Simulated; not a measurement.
## V_O (site 1) (+2) in a 56-atom cell of LiMgVO4 (Cmcm)

Aim: the structure, spin and electronic states of V_O (site 1) in LiMgVO4 (Cmcm) with charge +2. The model is a cell of 56 host atoms with 1 O taken out.

Main program and level: unnamed code; plane-wave PAW DFT, PBEsol; relaxation and single points of a defect supercell at fixed charge in a uniform background.

## (1) The structure

The cell holds 55 atoms: 8 Li, 8 Mg, 8 V and 31 O. Its edges and angles: a = 10.594 Å, b = 8.385 Å, c = 10.248 Å, α = 68.5°, β = 47.4°, γ = 64.1°. It derives from LiMgVO4 (space group Cmcm). Nearest the centre at fractional (0.758, 0.492, 0.262): V23 at 1.75 Å, Li7 at 2.08 Å, Mg15 at 2.12 Å, Mg9 at 2.12 Å, O51 at 2.75 Å, O38 at 2.82 Å, O43 at 2.82 Å, O48 at 2.86 Å. The cell carries charge +2.

Screening for the image-charge correction: ε∞ = (3.63, 3.69, 3.60), ε0 = (12.15, 8.58, 7.38), from a response run on this crystal (DFPT, PBEsol) at that run's own cell.

The cell's shortest repeat is 8.4 Å.

## (2) Geometry, PBEsol

Random displacements of about 0.05 Å break the site symmetry at the start, so that the relaxation can reach a distorted minimum if there is one. Forces are taken at one point at (¼, ¼, ¼). The cell holds 2 electrons fewer than the neutral one, with a uniform background that keeps it neutral on the whole.

qp2.relax/input.yaml reads:

```yaml
crystal:
  lattice:
    - [0.0, 8.5717248, 6.22503206]
    - [5.61714234, 0.0, 6.22503206]
    - [5.61714234, 8.5717248, 0.0]
  atoms:
    - { symbol: Li, position: [0.4561773, 0.2938227, 0.2061773] }
    - { symbol: Li, position: [0.4561773, 0.2938227, 0.7061773] }
    - { symbol: Li, position: [0.9561773, 0.7938227, 0.2061773] }
    - { symbol: Li, position: [0.9561773, 0.7938227, 0.7061773] }
    - { symbol: Li, position: [0.0438227, 0.2061773, 0.2938227] }
    - { symbol: Li, position: [0.0438227, 0.2061773, 0.7938227] }
    - { symbol: Li, position: [0.5438227, 0.7061773, 0.2938227] }
    - { symbol: Li, position: [0.5438227, 0.7061773, 0.7938227] }
    - { symbol: Mg, position: [0.0, 0.5, 0.0] }
    - { symbol: Mg, position: [0.0, 0.5, 0.5] }
    - { symbol: Mg, position: [0.5, 0.0, 0.0] }
    - { symbol: Mg, position: [0.5, 0.0, 0.5] }
    - { symbol: Mg, position: [0.25, 0.75, 0.25] }
    - { symbol: Mg, position: [0.25, 0.75, 0.75] }
    - { symbol: Mg, position: [0.75, 0.25, 0.25] }
    - { symbol: Mg, position: [0.75, 0.25, 0.75] }
    - { symbol: V, position: [0.30234376, 0.44765624, 0.05234376] }
    - { symbol: V, position: [0.30234376, 0.44765624, 0.55234376] }
    - { symbol: V, position: [0.80234376, 0.94765624, 0.05234376] }
    - { symbol: V, position: [0.80234376, 0.94765624, 0.55234376] }
    - { symbol: V, position: [0.19765624, 0.05234376, 0.44765624] }
    - { symbol: V, position: [0.19765624, 0.05234376, 0.94765624] }
    - { symbol: V, position: [0.69765624, 0.55234376, 0.44765624] }
    - { symbol: V, position: [0.69765624, 0.55234376, 0.94765624] }
    - { symbol: O, position: [0.35567399, 0.61446977, 0.38553023] }
    - { symbol: O, position: [0.35567399, 0.61446977, 0.88553023] }
    - { symbol: O, position: [0.85567399, 0.11446977, 0.38553023] }
    - { symbol: O, position: [0.85567399, 0.11446977, 0.88553023] }
    - { symbol: O, position: [0.25754378, 0.99245622, 0.26235582] }
    - { symbol: O, position: [0.25754378, 0.99245622, 0.76235582] }
    - { symbol: O, position: [0.75754378, 0.49245622, 0.76235582] }
    - { symbol: O, position: [0.24245622, 0.50754378, 0.23764418] }
    - { symbol: O, position: [0.24245622, 0.50754378, 0.73764418] }
    - { symbol: O, position: [0.74245622, 0.00754378, 0.23764418] }
    - { symbol: O, position: [0.74245622, 0.00754378, 0.73764418] }
    - { symbol: O, position: [0.36446977, 0.10567399, 0.39432601] }
    - { symbol: O, position: [0.36446977, 0.10567399, 0.89432601] }
    - { symbol: O, position: [0.86446977, 0.60567399, 0.39432601] }
    - { symbol: O, position: [0.86446977, 0.60567399, 0.89432601] }
    - { symbol: O, position: [0.14432601, 0.88553023, 0.11446977] }
    - { symbol: O, position: [0.14432601, 0.88553023, 0.61446977] }
    - { symbol: O, position: [0.64432601, 0.38553023, 0.11446977] }
    - { symbol: O, position: [0.64432601, 0.38553023, 0.61446977] }
    - { symbol: O, position: [0.48764418, 0.26235582, 0.49245622] }
    - { symbol: O, position: [0.48764418, 0.26235582, 0.99245622] }
    - { symbol: O, position: [0.98764418, 0.76235582, 0.49245622] }
    - { symbol: O, position: [0.98764418, 0.76235582, 0.99245622] }
    - { symbol: O, position: [0.01235582, 0.23764418, 0.00754378] }
    - { symbol: O, position: [0.01235582, 0.23764418, 0.50754378] }
    - { symbol: O, position: [0.51235582, 0.73764418, 0.00754378] }
    - { symbol: O, position: [0.51235582, 0.73764418, 0.50754378] }
    - { symbol: O, position: [0.13553023, 0.39432601, 0.10567399] }
    - { symbol: O, position: [0.13553023, 0.39432601, 0.60567399] }
    - { symbol: O, position: [0.63553023, 0.89432601, 0.10567399] }
    - { symbol: O, position: [0.63553023, 0.89432601, 0.60567399] }
  host:
    repeats: [1, 1, 1]
    atoms:
      - { symbol: Li, position: [0.4561773, 0.2938227, 0.2061773] }
      - { symbol: Li, position: [0.4561773, 0.2938227, 0.7061773] }
      # ... 54 more atoms of the perfect host
total_charge: 2
basis:
  ecutwfc: 420
  xc_grid: 2
hamiltonian:
  xc: pbesol
kpoints:
  mp_grid: { grid: [1, 1, 1], shift: [0.25, 0.25, 0.25] }
scf:
  occupations: { method: fixed }
  max_iter: 100
output:
  forces: true
  charged_corrections:
    epsilon: [3.63, 3.69, 3.6]
    static_epsilon: [12.15, 8.58, 7.38]
    defect_position: [0.757544, 0.492456, 0.262356]
relax:
  f_tol: 0.02
  max_steps: 80
  random_displacement: { amplitude: 0.05, seed: 4612 }
checkpoint:
  write: "../qp2.relax.run"
  compress: false
  write_wavefunctions: true
  write_every: 100000
```

On the command line:

```console
$ dft run input.yaml --threads 4 --pin off --max-ram 7536MiB --backend cpu --events-out ev --progress --plain --runs-dir out
```

Numbers of over 12 decimals in the logs are rounded to 6 here.

The program printed:

```text
[... repeated set-up lines and file paths are left out, and long positions are rounded to six places ...]
Engine: dft, aarch64-unknown-linux-gnu
Pseudopotentials: kind: paw
Pseudopotential: Li, paw, valence charge 3, recommended cutoff 420 eV (normal), Li.paw
Pseudopotential: Mg, paw, valence charge 10, recommended cutoff 420 eV (normal), Mg.paw
Pseudopotential: V, paw, valence charge 13, recommended cutoff 420 eV (normal), V.paw
Pseudopotential: O, paw, valence charge 6, recommended cutoff 420 eV (normal), O.paw
Functional definition: PBEsol
  exchange = pbesol_x
  correlation = pbesol_c
Crystal: 55 atoms, lattice volume = 599.453 Å³
Basis set: ecut = 420 eV, 11639 PW (Γ), exchange–correlation on 144×120×144 points (8 copies of the dense FFT grid, shifted against one another)
Bands: 251, of which v1, the nominal top of the filled ones, is band 196 counted from 1 (195 counted from 0)
Symmetry: 1 space group operations
k-points: 1
Non-local potential: Li, projectors of the file, l = 0: 3, l = 1: 2, l = 2: 1
Non-local potential: Mg, projectors of the file, l = 0: 3, l = 1: 2, l = 2: 1
Non-local potential: V, projectors of the file, l = 0: 3, l = 1: 2, l = 2: 3, l = 3: 1
Non-local potential: O, projectors of the file, l = 0: 2, l = 1: 2, l = 2: 1
PAW form: soft (Blöchl's): semilocal exchange-correlation on the pseudo side does not see the compensation charge
PAW frozen core: Mg, regenerated for the run's functional, and the local potential with it (the file was generated under x = pbe(κ = 0.804, μ = 0.219515), c = pbe(β = 0.066725))
PAW frozen core: V, regenerated for the run's functional, and the local potential with it (the file was generated under x = pbe(κ = 0.804, μ = 0.219515), c = pbe(β = 0.066725))
PAW frozen core: O, regenerated for the run's functional, and the local potential with it (the file was generated under x = pbe(κ = 0.804, μ = 0.219515), c = pbe(β = 0.066725))
PAW one-centre angular grid: Li, 110 points (default); XC on 64 Gauss nodes
PAW one-centre angular grid: Mg, 110 points (default); XC on 64 Gauss nodes
PAW one-centre angular grid: V, 590 points (default); XC on 64 Gauss nodes
PAW one-centre angular grid: O, 110 points (default); XC on 64 Gauss nodes
Initial density: superposition of atomic densities (neutral atoms scaled as one to the charged cell's electrons: chi_scale 0, normalization atom), corrected by the library's trained network
Initial wavefunctions: pseudopotential atomic-orbital guess
Functional: x = pbesol(κ = 0.804, μ = 0.123457), c = pbesol(β = 0.046)
SCF iter   1: F=—  HF=-57460.318304 eV  |F-HF|=—  |Δ(HF+E_count)|=         —  Δρ=2.71e-2  dr2=8.59e0  ethr=1.77e-3  ⟨swp⟩=4.0  Hψ=785  notcnv=0  defer=51
preconditioner: auto → Resta (q_TF=auto, 2.542 Å⁻¹)  ε∞=5.7  [insulator: Δε(μ)=1.657 eV  Ē_g=11.049 eV  n_scr=174 (ndim 8)  ℏωp=23.9 eV  f_vac=0.013  ε∞_Penn≈5.7]
SCF iter   2: F=—  HF=-57459.587713 eV  |F-HF|=—  |Δ(HF+E_count)|=   7.31e-1  Δρ=2.94e-2  dr2=6.09e0  ethr=1.77e-3  ⟨swp⟩=4.0  Hψ=454  notcnv=0  defer=52
SCF iter   3: F=—  HF=-57458.864764 eV  |F-HF|=—  |Δ(HF+E_count)|=   7.23e-1  Δρ=9.59e-3  dr2=1.65e0  ethr=1.55e-3  ⟨swp⟩=2.0  Hψ=559  notcnv=0  defer=52
SCF iter   4: F=—  HF=-57458.866543 eV  |F-HF|=—  |Δ(HF+E_count)|=   1.78e-3  Δρ=2.56e-2  dr2=5.22e0  ethr=4.21e-4  ⟨swp⟩=3.0  Hψ=374  notcnv=0  defer=53  recentre
SCF iter   5: F=—  HF=-57458.522168 eV  |F-HF|=—  |Δ(HF+E_count)|=   3.44e-1  Δρ=3.90e-3  dr2=1.91e-1  ethr=4.21e-4  ⟨swp⟩=3.0  Hψ=427  notcnv=0  defer=53
SCF iter   6: F=—  HF=-57458.491151 eV  |F-HF|=—  |Δ(HF+E_count)|=   3.10e-2  Δρ=1.86e-3  dr2=2.36e-2  ethr=4.87e-5  ⟨swp⟩=3.0  Hψ=296  notcnv=0  defer=53
SCF iter   7: F=—  HF=-57458.489022 eV  |F-HF|=—  |Δ(HF+E_count)|=   2.13e-3  Δρ=9.67e-4  dr2=7.38e-3  ethr=6.01e-6  ⟨swp⟩=2.0  Hψ=296  notcnv=0  defer=53
SCF iter   8: F=—  HF=-57458.489554 eV  |F-HF|=—  |Δ(HF+E_count)|=   5.32e-4  Δρ=6.16e-4  dr2=2.39e-3  ethr=1.88e-6  ⟨swp⟩=3.0  Hψ=439  notcnv=0  defer=53
SCF iter   9: F=—  HF=-57458.489515 eV  |F-HF|=—  |Δ(HF+E_count)|=   3.88e-5  Δρ=2.93e-4  dr2=6.05e-4  ethr=6.10e-7  ⟨swp⟩=2.0  Hψ=342  notcnv=0  defer=53
SCF iter  10: F=—  HF=-57458.489540 eV  |F-HF|=—  |Δ(HF+E_count)|=   2.49e-5  Δρ=1.50e-4  dr2=1.66e-4  ethr=1.54e-7  ⟨swp⟩=2.0  Hψ=292  notcnv=0  defer=53
SCF iter  11: F=—  HF=-57458.489547 eV  |F-HF|=—  |Δ(HF+E_count)|=   7.08e-6  Δρ=9.56e-5  dr2=7.04e-5  ethr=4.23e-8  ⟨swp⟩=2.0  Hψ=340  notcnv=0  defer=53
SCF iter  12: F=—  HF=-57458.489544 eV  |F-HF|=—  |Δ(HF+E_count)|=   3.46e-6  Δρ=3.88e-5  dr2=1.12e-5  ethr=1.80e-8  ⟨swp⟩=2.0  Hψ=293  notcnv=0  defer=53
SCF iter  13: F=—  HF=-57458.489547 eV  |F-HF|=—  |Δ(HF+E_count)|=   2.53e-6  Δρ=3.65e-5  dr2=1.22e-5  ethr=2.55e-9  ⟨swp⟩=3.0  Hψ=623  notcnv=0
SCF iter  14: F=-57458.489545 eV  HF=-57458.489546 eV  |F-HF|=1.51e-6  |Δ(HF+E_count)|=   3.97e-8  Δρ=1.80e-5  dr2=2.39e-6  ethr=2.55e-9  ⟨swp⟩=2.0  Hψ=620  notcnv=0
SCF 1 converged in 14 iterations: F = -57458.489545 eV  dr2 = 2.39e-6
  greatest PAW one-centre occupation: 1.000 electrons in one spin orbital (limit 2), on the Mg atom at site 12 (counted from 0), in its partial waves of l = 0
relax step   1: F+E_penalty+E_count = -57458.48954496 eV  Δ(F+E_penalty+E_count) = +0.000e0 eV  max|allowed force component| = 4.736e0 eV/Å  Δτ_max = 0.0000 Å  (14 SCF iters, dr2 threshold 1.00e-5 eV, accepted)
[... the SCF cycles and remarks between the steps are left out from here to the last step ...]
relax step   2: F+E_penalty+E_count = -57460.60276919 eV  Δ(F+E_penalty+E_count) = -2.113e0 eV  max|allowed force component| = 2.357e0 eV/Å  Δτ_max = 0.1991 Å  (9 SCF iters, dr2 threshold 1.00e-4 eV, accepted)
relax step   3: F+E_penalty+E_count = -57461.48349823 eV  Δ(F+E_penalty+E_count) = -8.807e-1 eV  max|allowed force component| = 5.728e-1 eV/Å  Δτ_max = 0.1993 Å  (8 SCF iters, dr2 threshold 1.00e-4 eV, accepted)
relax step   4: F+E_penalty+E_count = -57461.67970983 eV  Δ(F+E_penalty+E_count) = -1.962e-1 eV  max|allowed force component| = 2.838e-1 eV/Å  Δτ_max = 0.1949 Å  (8 SCF iters, dr2 threshold 2.05e-5 eV, accepted)
relax step   5: F+E_penalty+E_count = -57461.75493572 eV  Δ(F+E_penalty+E_count) = -7.523e-2 eV  max|allowed force component| = 1.817e-1 eV/Å  Δτ_max = 0.1517 Å  (9 SCF iters, dr2 threshold 5.03e-6 eV, accepted)
relax step   6: F+E_penalty+E_count = -57461.77354198 eV  Δ(F+E_penalty+E_count) = -1.861e-2 eV  max|allowed force component| = 9.644e-2 eV/Å  Δτ_max = 0.0365 Å  (7 SCF iters, dr2 threshold 8.10e-6 eV, accepted)
relax step   7: F+E_penalty+E_count = -57461.78261297 eV  Δ(F+E_penalty+E_count) = -9.071e-3 eV  max|allowed force component| = 7.637e-2 eV/Å  Δτ_max = 0.0478 Å  (8 SCF iters, dr2 threshold 2.62e-6 eV, accepted)
relax step   8: F+E_penalty+E_count = -57461.78529642 eV  Δ(F+E_penalty+E_count) = -2.683e-3 eV  max|allowed force component| = 1.093e-1 eV/Å  Δτ_max = 0.0917 Å  (9 SCF iters, dr2 threshold 1.64e-6 eV, accepted)
relax step   9: F+E_penalty+E_count = -57461.78694160 eV  Δ(F+E_penalty+E_count) = -1.645e-3 eV  max|allowed force component| = 2.625e-2 eV/Å  Δτ_max = 0.0111 Å  (7 SCF iters, dr2 threshold 7.49e-6 eV, accepted)
relax step  10: F+E_penalty+E_count = -57461.78708121 eV  Δ(F+E_penalty+E_count) = -1.396e-4 eV  max|allowed force component| = 3.217e-2 eV/Å  Δτ_max = 0.0210 Å  (10 SCF iters, accepted)
relax step  11: F+E_penalty+E_count = -57461.78759472 eV  Δ(F+E_penalty+E_count) = -5.135e-4 eV  max|allowed force component| = 2.298e-2 eV/Å  Δτ_max = 0.0080 Å  (9 SCF iters, accepted)
SCF iter   1: F=—  HF=-57461.786876 eV  |F-HF|=—  |Δ(HF+E_count)|=         —  Δρ=1.98e-4  dr2=1.89e-4  ethr=5.12e-7  ⟨swp⟩=4.0  Hψ=447  notcnv=0  defer=53
SCF iter   2: F=—  HF=-57461.786845 eV  |F-HF|=—  |Δ(HF+E_count)|=   3.14e-5  Δρ=1.16e-4  dr2=6.09e-5  ethr=4.82e-8  ⟨swp⟩=2.0  Hψ=319  notcnv=0  defer=51
SCF iter   3: F=—  HF=-57461.787686 eV  |F-HF|=—  |Δ(HF+E_count)|=   8.42e-4  Δρ=8.02e-5  dr2=4.37e-5  ethr=1.55e-8  ⟨swp⟩=2.0  Hψ=345  notcnv=0  defer=51
SCF iter   4: F=—  HF=-57461.787682 eV  |F-HF|=—  |Δ(HF+E_count)|=   4.07e-6  Δρ=4.19e-5  dr2=1.23e-5  ethr=1.11e-8  ⟨swp⟩=2.0  Hψ=345  notcnv=0  defer=51
SCF iter   5: F=—  HF=-57461.787681 eV  |F-HF|=—  |Δ(HF+E_count)|=   1.53e-6  Δρ=1.31e-5  dr2=1.03e-6  ethr=3.14e-9  ⟨swp⟩=2.0  Hψ=340  notcnv=0  defer=51
SCF iter   6: F=—  HF=-57461.787681 eV  |F-HF|=—  |Δ(HF+E_count)|=   5.75e-8  Δρ=1.05e-5  dr2=6.98e-7  ethr=2.62e-10  ⟨swp⟩=2.0  Hψ=345  notcnv=0  defer=51
SCF iter   7: F=-57461.787681 eV  HF=-57461.787681 eV  |F-HF|=1.46e-9  |Δ(HF+E_count)|=   1.23e-8  Δρ=3.63e-6  dr2=7.91e-8  ethr=2.55e-11  ⟨swp⟩=2.0  Hψ=786  notcnv=0
SCF 12 converged in 7 iterations: F = -57461.787681 eV  dr2 = 7.91e-8
relax step  12: F+E_penalty+E_count = -57461.78768092 eV  Δ(F+E_penalty+E_count) = -8.620e-5 eV  max|allowed force component| = 5.041e-3 eV/Å  Δτ_max = 0.0039 Å  (7 SCF iters, accepted)
NSCF: frozen V_eff on 1 k-points
the band table was solved once a step of the walk had ended and its energy, with any forces and stress, was formed, with the checks that follow a solve (1011 applications of the Hamiltonian). They found nothing against the state; [...]
SCF converged after 7 iterations
Free energy (F): -57461.787681 eV
Harris-Foulkes:  -57461.787681 eV  (|F-HF|=1.46e-9)
Internal energy: -57461.787681 eV  (E = F + TS)
E sigma→0 (E₀):  -57461.787681 eV
Fermi energy:    5.100912 eV
--- Per-component energies (eV) ---
  E_band       = -5871.299965
  E_kinetic    = 8887.628680
  E_local      = -36460.222876  (includes V_loc(G=0)·N_el)
  E_nonlocal   = 1601.288924
  E_hartree    = 13832.598946
  E_xc         = -3599.660616
  E_vxc        = -4612.396796  (∫ρ·V_xc dr)
  E_paw        = -15794.857285  (= ΣΔE_a)
  E_vpaw       = -2952.875767  (= ΣTr[D̂ρ^β])
  E_aug_tail   = 0.078270  (compensation charges beyond the density's cutoff)
  E_ewald      = -25931.403979
  E_core_change = 2.762256  (= ΣΔE_core)
  E_smearing   = -0.000000  (= −TS)
  E_closure    = -0.000000  (closes the sum)
  E_deformation_potential = 31.023074  (in the stress; not in F)
  Σ components = -57461.787681   (vs F -57461.787681, Δ=0.00e0)
--- Forces (eV/Å), atoms counted from 1 ---
  atom   1  Li    -0.00090246     0.00008296    -0.00041704
  atom   2  Li    -0.00027163     0.00069733    -0.00196824
  [... 4 atoms left out ...]
  atom   7  Li    -0.00135752     0.00010238     0.00002116
  [... 1 atom left out ...]
  atom   9  Mg     0.00058879    -0.00042734    -0.00164288
  [... 5 atoms left out ...]
  atom  15  Mg    -0.00129138    -0.00114620    -0.00061264
  [... 7 atoms left out ...]
  atom  23  V     -0.00066287     0.00096457    -0.00239153
  [... 3 atoms left out ...]
  atom  27  O      0.00336849    -0.00255270     0.00257263
  [... 10 atoms left out ...]
  atom  38  O     -0.00215643     0.00045654    -0.00195716
  [... 4 atoms left out ...]
  atom  43  O     -0.00260083    -0.00016648     0.00051542
  [... 4 atoms left out ...]
  atom  48  O     -0.00063911     0.00070958     0.00111002
  [... 2 atoms left out ...]
  atom  51  O      0.00287405    -0.00154918     0.00022056
  atom  52  O      0.00030591     0.00194850     0.00204087
  [... 3 atoms left out ...]
  max |Σ_I F_I| component: 7.62e-5 eV/Å
--- Charged-cell corrections in eV (Makov–Payne, q = +2.000 e, ε = [12.150, 8.580, 7.380]) ---
  F (periodic)     = -57461.787681  (uncorrected; the corrections below are reported, never added to it)
  E_corr1          = +1.066977  (monopole, q²α_M/2ε̄L, of the cell on which ε is isotropic)
  F Makov-Payne    = -57460.720704  (F + E_corr1; no measured alignment; for a localised charge, not one spread in a band: unchecked)
  no potential alignment in this run, which stands beside a crystal: run the host's input off dft write-host-input, and read the two finished runs by dft place-levels (neither reads a slab, a wire or a sheet, whose cell leaves a vacuum)
--- Band table (eV) ---
  k-point 0: bands = ["-66.8368", "-66.8362", "-66.7993", "-66.7968", [... 243 left out ...] "14.8632", "14.8921", "14.9910", "15.1264"]
--- Relaxed structure (12 steps of the walk, 12 accepted, 0 SCFs on fresh bases) ---
  F+E_penalty+E_count = -57461.78768092 eV   max|allowed force component| = 5.041e-3 eV/Å
  atoms:
    - { symbol: Li, position: [0.452246, 0.294748, 0.207536] }
    - { symbol: Li, position: [0.466191, 0.285104, 0.700256] }
    [... 4 atoms left out ...]
    - { symbol: Li, position: [0.473041, 0.775702, 0.327400] }
    [... 1 atom left out ...]
    - { symbol: Mg, position: [0.036201, 0.487459, -0.041994] }
    [... 5 atoms left out ...]
    - { symbol: Mg, position: [0.761432, 0.213098, 0.232761] }
    [... 7 atoms left out ...]
    - { symbol: V, position: [0.714815, 0.532845, 0.450036] }
    [... 3 atoms left out ...]
    - { symbol: O, position: [0.838449, 0.150505, 0.389244] }
    [... 10 atoms left out ...]
    - { symbol: O, position: [0.854091, 0.607083, 0.418198] }
    [... 4 atoms left out ...]
    - { symbol: O, position: [0.639839, 0.394854, 0.632553] }
    [... 4 atoms left out ...]
    - { symbol: O, position: [0.010803, 0.238264, 0.004922] }
    [... 2 atoms left out ...]
    - { symbol: O, position: [0.537900, 0.710964, 0.486790] }
    - { symbol: O, position: [0.101564, 0.408971, 0.126874] }
    [... 3 atoms left out ...]
```

Elapsed: 99 s, on 4 threads of Arm Neoverse V1, shared host; peak memory 1.2 GiB.

Relaxation path:

```csv
step,energy less that of the first step (eV),largest force component (eV/Å)
1,0.0000,4.7356
2,-2.1132,2.3574
3,-2.9940,0.5728
4,-3.1902,0.2838
5,-3.2654,0.1817
6,-3.2840,0.0964
7,-3.2931,0.0764
8,-3.2958,0.1093
9,-3.2974,0.0263
10,-3.2975,0.0322
11,-3.2981,0.0230
12,-3.2981,0.0050
```

The atoms that moved most (Å, from the sites as typed, ahead of the random displacement, the mean shift of all atoms taken out):

```csv
atom,dx,dy,dz,length
Li7,0.579,-0.322,-0.002,0.662
Mg9,-0.307,-0.053,0.153,0.347
Mg15,-0.304,-0.053,-0.153,0.345
O27,0.223,-0.119,0.123,0.281
O51,-0.267,0.038,-0.001,0.269
O52,0.201,-0.113,-0.114,0.257
Li5,-0.253,-0.038,0.001,0.256
O43,0.154,0.113,0.036,0.194
```

The largest force component ends at 0.0050 eV/Å, within the tolerance of 0.02 eV/Å. The energy fell by 3.30 eV, counted from the randomly displaced start.

The atoms nearest to the centre after the run:

```csv
atom,distance (Å)
V23,1.785
Mg9,2.443
Mg15,2.450
O51,2.488
O27,2.697
O52,2.709
Li7,2.714
O48,2.874
```

(Continued in part 2 of 2.)

[Logs are printed without paths, hosts, clocks, repeated set-up lines and the standing remarks that a program may print on its own settings, such as how far it seeks lower states.]

[Hosts, paths, dates, database ids (printed as entryN), source tags and the programs' standing remarks are cut or masked in the printed files.]

[A defect's name tells the site on which it was built; relaxed atoms can leave that site.]

[For some hosts the program warned that the k-mesh of the response run may be too coarse for force constants and the static dielectric constant; such warnings are not shown here.]
